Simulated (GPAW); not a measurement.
# Magnetic state of CrPdO2 from several starts

Does CrPdO2 prefer parallel or opposed moments, or none?

Program: GPAW 26.7.0. Level of theory: LDA; plane waves with GPAW's PAW setups, scalar-relativistic. Results are calculated unless marked as measured.

## (1) Set-up

The structure is trigonal, space group R-3m (No. 166). Conventional cell: a = 2.944 Å, b = 2.944 Å, c = 18.058 Å, α = 90.00°, β = 90.00°, γ = 120.00°. Nearest to Cr lie 6 O at 1.97 Å. Nearest to Pd lie 2 O at 2.01 Å. Nearest to O lie 3 Cr at 1.97 Å and 1 Pd at 2.01 Å. Farther neighbours and most contacts between anions are not listed.

The cell comes from a database of computed structures and need not be the stable phase.

The settings of this session are not all sound (see the inputs), so it shows what such settings give, not the properties of the crystal.

## (2) Start 1: ferro +

The parallel start comes first: it fits the smallest cell, keeps the most symmetry and shows whether parallel moments form.

Input file order1.py:

```python
import json
import numpy as np
from ase import Atoms
from ase.parallel import paropen, parprint
from gpaw import GPAW

atoms = Atoms(['Cr', 'Pd', 'O', 'O'],
    cell=[[1.47205629, 0.8498921, 6.01939764],
         [-1.47205629, 0.8498921, 6.01939764],
         [0.0, -1.69978419, 6.01939764]],
    scaled_positions=[[0.5, 0.5, 0.5],
         [0.0, 0.0, 0.0],
         [0.88867409, 0.88867409, 0.88867409],
         [0.11132591, 0.11132591, 0.11132591]],
    pbc=True,
    magmoms=[3.0, 0.0, 0.0, 0.0])
atoms.calc = GPAW(mode={'name': 'pw', 'ecut': 460.0},
    xc='LDA',
    kpts={'size': (8, 8, 8), 'gamma': True},
    occupations={'name': 'fermi-dirac', 'width': 0.05},
    convergence={'density': 0.0001, 'energy': 1e-05},
    maxiter=200,
    symmetry={'tolerance': 1e-4},
    txt='order1.txt')
e = atoms.get_potential_energy(force_consistent=True)
res = {'free_energy': e, 'energy_sigma0': atoms.get_potential_energy(), 'fermi_energy': atoms.calc.get_fermi_level()}
res['moments'] = atoms.get_magnetic_moments().tolist()
res['total'] = atoms.get_magnetic_moment()
parprint('site moments (muB):', np.round(res['moments'], 3))
parprint(f"total moment: {res['total']:.3f} muB")
parprint(f'free energy: {e:.6f} eV')
atoms.calc.write('order1.gpw')
with paropen('results.json', 'w') as f:
    json.dump(res, f)
```

Run with:

```bash
> OMP_NUM_THREADS=1 mpirun -n 2 gpaw python order1.py > order1.log
```

Numbers of over 12 decimals in the logs are rounded to 6 here.

Output:

```text
UserWarning: The angles between your unit-cell vectors are 27.2, 27.2 and 27.2 degrees.  Results may be wrong!  Please Niggli-reduce your unit-cell so that the angles are closer to 90 degrees:

  from ase.build import niggli_reduce
  niggli_reduce(atoms)

UserWarning: The angles between your unit-cell vectors are 27.2, 27.2 and 27.2 degrees.  Results may be wrong!  Please Niggli-reduce your unit-cell so that the angles are closer to 90 degrees:

  from ase.build import niggli_reduce
  niggli_reduce(atoms)

site moments (muB): [ 2.582e+00  3.800e-02 -2.000e-03 -2.000e-03]
total moment: 2.837 muB
free energy: -31.240826 eV

--- order1.txt ---
Input parameters:
  mode=PW(ecut=460.0),
  convergence={'density': 0.0001, 'energy': 1e-05},
  kpts=MonkhorstPack(size=(8, 8, 8), gamma=True),
  maxiter=200,
  occupations=Occupations(name='fermi-dirac', width=0.05),
  symmetry=Symmetry(tolerance=0.0001),
  xc=XC(name='LDA')

Diagonalizing LCAO Hamiltonian
Converting LCAO to pw mode

       O

       Cr

       O

       Pd

Atoms  # Å, Bohr magnetons
|   | symbol |         x |        y |         z |    initial magnetic moments |
|---|--------|-----------|----------|-----------|-----------------------------|
| 0 |     Cr |  0.000000 | 0.000000 |  9.029096 | ( 0.0000,  0.0000,  3.0000) |
| 1 |     Pd |  0.000000 | 0.000000 |  0.000000 | ( 0.0000,  0.0000,  0.0000) |
| 2 |      O |  0.000000 | 0.000000 | 16.047848 | ( 0.0000,  0.0000,  0.0000) |
| 3 |      O | -0.000000 | 0.000000 |  2.010345 | ( 0.0000,  0.0000,  0.0000) |

Unit cell  # Å
| periodic |         x |         y |        z |  lengths |    angles |
|----------|-----------|-----------|----------|----------|-----------|
|      yes |  1.472056 |  0.849892 | 6.019398 | 6.254791 | 27.224343 |
|      yes | -1.472056 |  0.849892 | 6.019398 | 6.254791 | 27.224343 |
|      yes |  0.000000 | -1.699784 | 6.019398 | 6.254791 | 27.224343 |

Number of symmetries: 12

BZ-sampling:
  Number of BZ points: 512
  Number of IBZ points: 65

  Monkhorst-Pack size: [8, 8, 8]
  Monkhorst-Pack shift: [0.0625, 0.0625, 0.0625]

K-points  # in reciprocal-cell coordinates
|     |                                coordinates |     weight |
|-----|--------------------------------------------|------------|
|   0 | (  0.00000000,   0.00000000,   0.00000000) | 0.00195312 |
|   1 | (  0.12500000,   0.00000000,  -0.12500000) | 0.01171875 |
|   2 | (  0.12500000,   0.00000000,   0.00000000) | 0.01171875 |
|   3 | (  0.12500000,   0.12500000,  -0.12500000) | 0.01171875 |
|   4 | (  0.12500000,   0.12500000,   0.00000000) | 0.01171875 |
|   5 | (  0.12500000,   0.12500000,   0.12500000) | 0.00390625 |
|   6 | (  0.25000000,  -0.12500000,  -0.12500000) | 0.01171875 |
|   7 | (  0.25000000,   0.00000000,  -0.25000000) | 0.01171875 |
|   8 | (  0.25000000,   0.00000000,  -0.12500000) | 0.02343750 |
|   9 | (  0.25000000,   0.00000000,   0.00000000) | 0.01171875 |
| ... |                                            |            |
|  64 | (  0.50000000,   0.50000000,   0.50000000) | 0.00195312 |

Plane wave coefficients: 1036
Cutoff: 460.000000 eV

Spin-components: 2 (collinear spins)
Bands:           27
Projectors:      22
Spin-degeneracy: 1
Datatype:        complex128

Parallelization:
  kpt:    2
  domain: 1
  band:   1

Density:
  Valence electrons: 34.0
  Components: 2
  Grid points: [32 32 32]
  Charge: 0.0  # |e|

Potential:
  Grid points: [32 32 32]

species:
  Cr:
    name:    Chromium
    Z:       24.0
    valence: 6
    core:    18
    charge:  0.0  # [|e|]
    compensation charges:
      type: gauss
      rc: 0.35  # [Å]
      lmax: 2
    cutoffs:
      filter: 2.14  # [Å]
      core: 3.04  # [Å]
    projectors
    | kind |    occ | energy [eV] | rcut [Å] |
    |------|--------|-------------|----------|
    |   4s |  1.000 |      -4.191 |    1.164 |
    |   4p |  0.000 |      -1.079 |    1.217 |
    |   3d |  5.000 |      -3.128 |    1.111 |
    |    s |        |      23.021 |    1.164 |
    |    p |        |      26.132 |    1.217 |
    |    d |        |      24.083 |    1.111 |

    Using partial waves for Cr as LCAO basis

  Pd:
    name:    Palladium
    Z:       46.0
    valence: 16
    core:    30
    charge:  0.0  # [|e|]
    compensation charges:
      type: gauss
      rc: 0.38  # [Å]
      lmax: 2
    cutoffs:
      filter: 2.38  # [Å]
      core: 2.28  # [Å]
    projectors
    | kind |    occ | energy [eV] | rcut [Å] |
    |------|--------|-------------|----------|
    |   5s |  0.000 |      -3.604 |    1.228 |
    |   4p |  6.000 |     -51.371 |    1.360 |
    |   5p |  0.000 |      -0.356 |    1.360 |
    |   4d | 10.000 |      -4.308 |    1.228 |
    |    s |        |      23.607 |    1.228 |
    |    d |        |      22.904 |    1.228 |

    Using partial waves for Pd as LCAO basis

  O:
    name:    Oxygen
    Z:       8.0
    valence: 6
    core:    2
    charge:  0.0  # [|e|]
    compensation charges:
      type: gauss
      rc: 0.21  # [Å]
      lmax: 2
    cutoffs:
      filter: 1.17  # [Å]
      core: 0.83  # [Å]
    projectors
    | kind |    occ | energy [eV] | rcut [Å] |
    |------|--------|-------------|----------|
    |   2s |  2.000 |     -23.752 |    0.688 |
    |   2p |  4.000 |      -9.195 |    0.598 |
    |    s |        |       3.459 |    0.688 |
    |    p |        |      18.016 |    0.598 |
    |    d |        |       0.000 |    0.619 |

    Using partial waves for O as LCAO basis

Reference energy: -169680.577596  # eV

eigensolver:
  PPCG
  Converge bands: occupied
  niter=2

density mixing:
  MSR1-Mixer
  Pratt-step length: 0.05
  Maximum mixing coefficient: 0.75
  Old densities: 10
  SVD Regularization: 0.005
  Good broyden scale: 1.0
  Trust region scale: 1.0
  Backstep threshold: 4.0
  History deletion threshold: 6.0
  Fourier metric: weight=20.0, sigma=0.015

occupation numbers:
  Fermi-Dirac:
    width: 0.0500  # eV

poisson solver:
  ecut: 3680.000000  # eV

xc functional:
  name: None

convergence criteria:
- Maximum integral of absolute [dens]ity change: 0.0001 electrons / valence electron
- Maximum [total energy] change in last 3 cyles: 1e-05 eV / valence electron
- Maximum integral of absolute [eigenst]ate change: 4e-08 eV^2 / valence electron
maximum number of iterations: 200

SCF iterations
|iter     |      energy | eigst |  dens |  magmom |
|---------|-------------|-------|-------|---------|
|iter:   1|       0s |  -48.749747 | +0.29 |       |  +2.9842|
|iter:   2|       5s |  -35.653848 | -0.38 | -0.39 |  +2.9039|
|iter:   3|      11s |  -33.203502 | -1.68 | -0.76 |  +2.8657|
|iter:   4|      16s |  -32.870177 | -0.94 | -0.88 |  +2.7742|
|iter:   5|      21s |  -31.741107 | -1.53 | -0.88 |  +2.6639|
|iter:   6|      26s |  -31.191567 | -1.78 | -1.04 |  +2.6277|
|iter:   7|      32s |  -31.326878 | -2.14 | -1.32 |  +2.6144|
|iter:   8|      37s |  -31.196520 | -2.65 | -1.38 |  +2.5037|
|iter:   9|      42s |  -31.205589 | -3.08 | -1.63 |  +2.4812|
|iter:  10|      47s |  -31.213383 | -4.21 | -1.88 |  +2.5175|
|iter:  11|      52s |  -31.227303 | -3.48 | -1.96 |  +2.6068|
|iter:  12|      58s |  -31.230560 | -3.96 | -2.03 |  +2.7263|
|iter:  13|      63s |  -31.232257 | -4.74 | -2.40 |  +2.7929|
|iter:  14|      68s |  -31.232348 | -5.54 | -2.77 |  +2.8032|
|iter:  15|      73s |  -31.232504c| -5.47 | -2.92 |  +2.8342|
|iter:  16|      78s |  -31.232553c| -6.25 | -3.35 |  +2.8383|
|iter:  17|      84s |  -31.232560c| -7.50c| -4.07c|  +2.8373|

Converged in 17 steps
Energy contributions relative to reference atoms: (reference = -169680.577596)

Energy contributions:
  Kinetic:          -8.496934
  Coulomb:          -1.666090
  Zero:             -0.122059
  External:          0.000000
  Xc:              -20.939211
  Entropy:          -0.016532
  Spinorbit:         0.000000
  ----------------------------
  Free energy:     -31.240826
  Extrapolated:    -31.232560

dipole moment: (-0.000000, -0.000000, -53.804320)  # |e|*Ang

Total magnetic moment: (0.000000, 0.000000, 2.837304)

Local magnetic moments
|        x |        y |         z |
|----------|----------|-----------|
| 0.000000 | 0.000000 |  2.582493 |  # Cr   0
| 0.000000 | 0.000000 |  0.038323 |  # Pd   1
| 0.000000 | 0.000000 | -0.002449 |  # O    2
| 0.000000 | 0.000000 | -0.002449 |  # O    3

Fermi level: 7.308
Eigenvalues  # (at kpt = [0.000, 0.000, 0.000])
| band index |      eig [eV] | occ [0-1] |      eig [eV] | occ [0-1] |
|------------|---------------|-----------|---------------|-----------|
|          0 |       -42.877 |     1.000 |       -42.838 |     1.000 |
|        ... |               |           |               |           |
|         10 |         4.483 |     1.000 |         4.538 |     1.000 |
|         11 |         4.483 |     1.000 |         4.538 |     1.000 |
|         12 |         5.169 |     1.000 |         5.196 |     1.000 |
|         13 |         5.169 |     1.000 |         5.196 |     1.000 |
|         14 |         5.826 |     1.000 |         6.101 |     1.000 |
|         15 |         5.827 |     1.000 |         6.101 |     1.000 |
|         16 |         6.225 |     1.000 |         8.604 |     0.000 |
|         17 |         6.230 |     1.000 |         8.605 |     0.000 |
|         18 |         6.659 |     1.000 |         8.714 |     0.000 |
|         19 |        10.115 |     0.000 |        10.632 |     0.000 |
|         20 |        10.174 |     0.000 |        11.530 |     0.000 |
|         21 |        10.175 |     0.000 |        11.530 |     0.000 |
|         22 |        12.938 |     0.000 |        13.426 |     0.000 |
|         23 |        13.171 |     0.000 |        13.735 |     0.000 |
|         24 |        15.437 |     0.000 |        16.454 |     0.000 |
|        ... |               |           |               |           |
|         26 |        15.507 |     0.000 |        17.504 |     0.000 |

No gap
No difference between direct/indirect transitions
```

Wall time 97 s (2 MPI ranks of Arm Neoverse V2, shared host); peak memory 0.57 GiB.

The program warns that the cell vectors are strongly skewed. A reduced cell would be the safer input.

Spin moment in the augmentation sphere by atom:

```tsv
atom	spin moment in the augmentation sphere (μB)
Cr1	2.58
Pd2	0.04
O3	0.00
O4	0.00
```

This step gave:

- magnetization: 2.837 μB
- final state: ferromagnetic

After 17 cycles the largest moment stands at 2.58 μB.

## (3) Order 2, typed as antiferro q=(0,1/2,1/2) +-

Reversing part of the moments tests the sign of the couplings between them.

This order needs a doubled cell of 8 atoms. Its mesh is chosen so that both cells sample the same points.

Input file order2.py:

```python
import json
import numpy as np
from ase import Atoms
from ase.parallel import paropen, parprint
from gpaw import GPAW

atoms = Atoms(['Cr', 'Cr', 'Pd', 'Pd', 'O', 'O', 'O', 'O'],
    cell=[[1.47205629, 0.8498921, 6.01939764],
         [-2.94411258, 1.69978419, 12.03879528],
         [-1.47205629, -0.8498921, 12.03879528]],
    scaled_positions=[[0.5, 0.0, 0.5],
         [0.5, 0.5, 0.5],
         [0.0, 0.0, 0.0],
         [0.0, 0.5, 0.0],
         [0.88867409, 0.0, 0.88867409],
         [0.88867409, 0.5, 0.88867409],
         [0.11132591, 0.0, 0.11132591],
         [0.11132591, 0.5, 0.11132591]],
    pbc=True,
    magmoms=[3.0, -3.0, 0.0, 0.0, 0.0, 0.0, 0.0, 0.0])
atoms.calc = GPAW(mode={'name': 'pw', 'ecut': 460.0},
    xc='LDA',
    kpts={'size': (8, 4, 8), 'gamma': True},
    occupations={'name': 'fermi-dirac', 'width': 0.05},
    convergence={'density': 0.0001, 'energy': 1e-05},
    maxiter=200,
    symmetry={'tolerance': 1e-4},
    txt='order2.txt')
e = atoms.get_potential_energy(force_consistent=True)
res = {'free_energy': e, 'energy_sigma0': atoms.get_potential_energy(), 'fermi_energy': atoms.calc.get_fermi_level()}
res['moments'] = atoms.get_magnetic_moments().tolist()
res['total'] = atoms.get_magnetic_moment()
parprint('site moments (muB):', np.round(res['moments'], 3))
parprint(f"total moment: {res['total']:.3f} muB")
parprint(f'free energy: {e:.6f} eV')
atoms.calc.write('order2.gpw')
with paropen('results.json', 'w') as f:
    json.dump(res, f)
```

Run with:

```bash
> OMP_NUM_THREADS=1 mpirun -n 2 gpaw python order2.py > order2.log
```

Output:

```text
UserWarning: The angles between your unit-cell vectors are 13.6, 23.8 and 27.2 degrees.  Results may be wrong!  Please Niggli-reduce your unit-cell so that the angles are closer to 90 degrees:

  from ase.build import niggli_reduce
  niggli_reduce(atoms)

UserWarning: The angles between your unit-cell vectors are 13.6, 23.8 and 27.2 degrees.  Results may be wrong!  Please Niggli-reduce your unit-cell so that the angles are closer to 90 degrees:

  from ase.build import niggli_reduce
  niggli_reduce(atoms)

--- order2.txt ---
Input parameters:
  mode=PW(ecut=460.0),
  convergence={'density': 0.0001, 'energy': 1e-05},
  kpts=MonkhorstPack(size=(8, 4, 8), gamma=True),
  maxiter=200,
  occupations=Occupations(name='fermi-dirac', width=0.05),
  symmetry=Symmetry(tolerance=0.0001),
  xc=XC(name='LDA')

Diagonalizing LCAO Hamiltonian
Converting LCAO to pw mode

        O

        CrO

          Cr
        O

        Pd

          O

          Pd

Atoms  # Å, Bohr magnetons
|   | symbol |         x |         y |         z |    initial magnetic moments |
|---|--------|-----------|-----------|-----------|-----------------------------|
| 0 |     Cr |  0.000000 |  0.000000 |  9.029096 | ( 0.0000,  0.0000,  3.0000) |
| 1 |     Cr | -1.472056 |  0.849892 | 15.048494 | ( 0.0000,  0.0000, -3.0000) |
| 2 |     Pd |  0.000000 |  0.000000 |  0.000000 | ( 0.0000,  0.0000,  0.0000) |
| 3 |     Pd | -1.472056 |  0.849892 |  6.019398 | ( 0.0000,  0.0000,  0.0000) |
| 4 |      O |  0.000000 | -0.000000 | 16.047848 | ( 0.0000,  0.0000,  0.0000) |
| 5 |      O | -1.472056 |  0.849892 | 22.067246 | ( 0.0000,  0.0000,  0.0000) |
| 6 |      O | -0.000000 | -0.000000 |  2.010345 | ( 0.0000,  0.0000,  0.0000) |
| 7 |      O | -1.472056 |  0.849892 |  8.029742 | ( 0.0000,  0.0000,  0.0000) |

Number of symmetries: 2

BZ-sampling:
  Number of BZ points: 256
  Number of IBZ points: 132

  Monkhorst-Pack size: [8, 4, 8]
  Monkhorst-Pack shift: [0.0625, 0.125, 0.0625]

Plane wave coefficients: 2066
Cutoff: 460.000000 eV

Spin-components: 2 (collinear spins)
Bands:           45
Projectors:      44
Spin-degeneracy: 1
Datatype:        complex128

Parallelization:
  kpt:    2
  domain: 1
  band:   1

Density:
  Valence electrons: 68.0
  Components: 2
  Grid points: [32 63 63]
  Charge: 0.0  # |e|

Potential:
  Grid points: [32 63 63]

[... setups left out ...]
Reference energy: -339361.155192  # eV

convergence criteria:
- Maximum integral of absolute [dens]ity change: 0.0001 electrons / valence electron
- Maximum [total energy] change in last 3 cyles: 1e-05 eV / valence electron
- Maximum integral of absolute [eigenst]ate change: 4e-08 eV^2 / valence electron
maximum number of iterations: 200

SCF iterations
|iter     |      energy | eigst |  dens |  magmom |
|---------|-------------|-------|-------|---------|
|iter:   1|       0s |  -97.632969 | +0.48 |       |  -0.0000|
|iter:   2|     105s |  -71.441685 | +0.19 | -0.39 |  -0.0000|
```

Wall time 6.3 min (2 MPI ranks); peak memory 1.6 GiB.

The run was cut off at its time limit.

The skewed cell forces a large grid; a reduced cell would run far faster.

## (4) Start 3: antiferro q=(0,0,1/2) +-

An opposed order shows whether the pairs that it reverses prefer unlike signs.

The cell is doubled to 8 atoms to hold this order. Its mesh is chosen so that both cells sample the same points.

Input file order3.py:

```python
import json
import numpy as np
from ase import Atoms
from ase.parallel import paropen, parprint
from gpaw import GPAW

atoms = Atoms(['Cr', 'Cr', 'Pd', 'Pd', 'O', 'O', 'O', 'O'],
    cell=[[1.47205629, 0.8498921, 6.01939764],
         [-1.47205629, 0.8498921, 6.01939764],
         [0.0, -3.39956838, 12.03879528]],
    scaled_positions=[[0.5, 0.5, 0.25],
         [0.5, 0.5, 0.75],
         [0.0, 0.0, 0.0],
         [0.0, 0.0, 0.5],
         [0.88867409, 0.88867409, 0.44433704],
         [0.88867409, 0.88867409, 0.94433704],
         [0.11132591, 0.11132591, 0.05566296],
         [0.11132591, 0.11132591, 0.55566295]],
    pbc=True,
    magmoms=[3.0, -3.0, 0.0, 0.0, 0.0, 0.0, 0.0, 0.0])
atoms.calc = GPAW(mode={'name': 'pw', 'ecut': 460.0},
    xc='LDA',
    kpts={'size': (8, 8, 4), 'gamma': True},
    occupations={'name': 'fermi-dirac', 'width': 0.05},
    convergence={'density': 0.0001, 'energy': 1e-05},
    maxiter=200,
    symmetry={'tolerance': 1e-4},
    txt='order3.txt')
e = atoms.get_potential_energy(force_consistent=True)
res = {'free_energy': e, 'energy_sigma0': atoms.get_potential_energy(), 'fermi_energy': atoms.calc.get_fermi_level()}
res['moments'] = atoms.get_magnetic_moments().tolist()
res['total'] = atoms.get_magnetic_moment()
parprint('site moments (muB):', np.round(res['moments'], 3))
parprint(f"total moment: {res['total']:.3f} muB")
parprint(f'free energy: {e:.6f} eV')
atoms.calc.write('order3.gpw')
with paropen('results.json', 'w') as f:
    json.dump(res, f)
```

Run with:

```bash
> OMP_NUM_THREADS=1 mpirun -n 2 gpaw python order3.py > order3.log
```

Output:

```text
UserWarning: The angles between your unit-cell vectors are 27.2, 27.2 and 27.2 degrees.  Results may be wrong!  Please Niggli-reduce your unit-cell so that the angles are closer to 90 degrees:

  from ase.build import niggli_reduce
  niggli_reduce(atoms)

UserWarning: The angles between your unit-cell vectors are 27.2, 27.2 and 27.2 degrees.  Results may be wrong!  Please Niggli-reduce your unit-cell so that the angles are closer to 90 degrees:

  from ase.build import niggli_reduce
  niggli_reduce(atoms)

--- order3.txt ---
Input parameters:
  mode=PW(ecut=460.0),
[...]
|iter:   2|      25s |  -71.203399 | +0.17 | -0.40 |  +0.0000|
|iter:   3|      50s |  -66.503058 | -1.12 | -0.78 |  +0.0000|
|iter:   4|      75s |  -65.214232 | -0.57 | -0.90 |  +0.0000|
|iter:   5|     100s |  -63.367520 | -1.14 | -0.92 |  -0.0000|
|iter:   6|     125s |  -62.524760 | -1.41 | -1.09 |  +0.0000|
[...]
|iter:  12|     276s |  -62.566760 | -3.18 | -2.29 |  -0.0021|
|iter:  13|     301s |  -62.564317 | -3.27 | -2.54 |  +0.0029|
|iter:  14|     327s |  -62.563743 | -3.91 | -2.69 |  -0.0019|
|iter:  15|     352s |  -62.563098 | -4.19 | -2.83 |  +0.0004|
|iter:  16|     377s |  -62.563171c| -4.65 | -3.24 |  +0.0002|
```

Run time: 7.5 min. Hardware: 2 MPI ranks; peak memory 1 GiB.

The run was cut off at its time limit.

The skewed cell forces a large grid; a reduced cell would run far faster.

(Continued in part 2 of 2.)

[Logs and program files are shortened in this print: banners, set-up blocks, solver, clock and traceback lines can be left out without a mark of their own.]

[Logs are printed without paths, hosts, clocks, repeated set-up lines and the standing remarks that a program may print on its own settings, such as how far it seeks lower states.]

[Hosts, paths, dates, database ids (printed as entryN), source tags and the programs' standing remarks are cut or masked in the printed files.]

[Where a cell is said to come from a database of computed structures, the database is the Materials Project.]
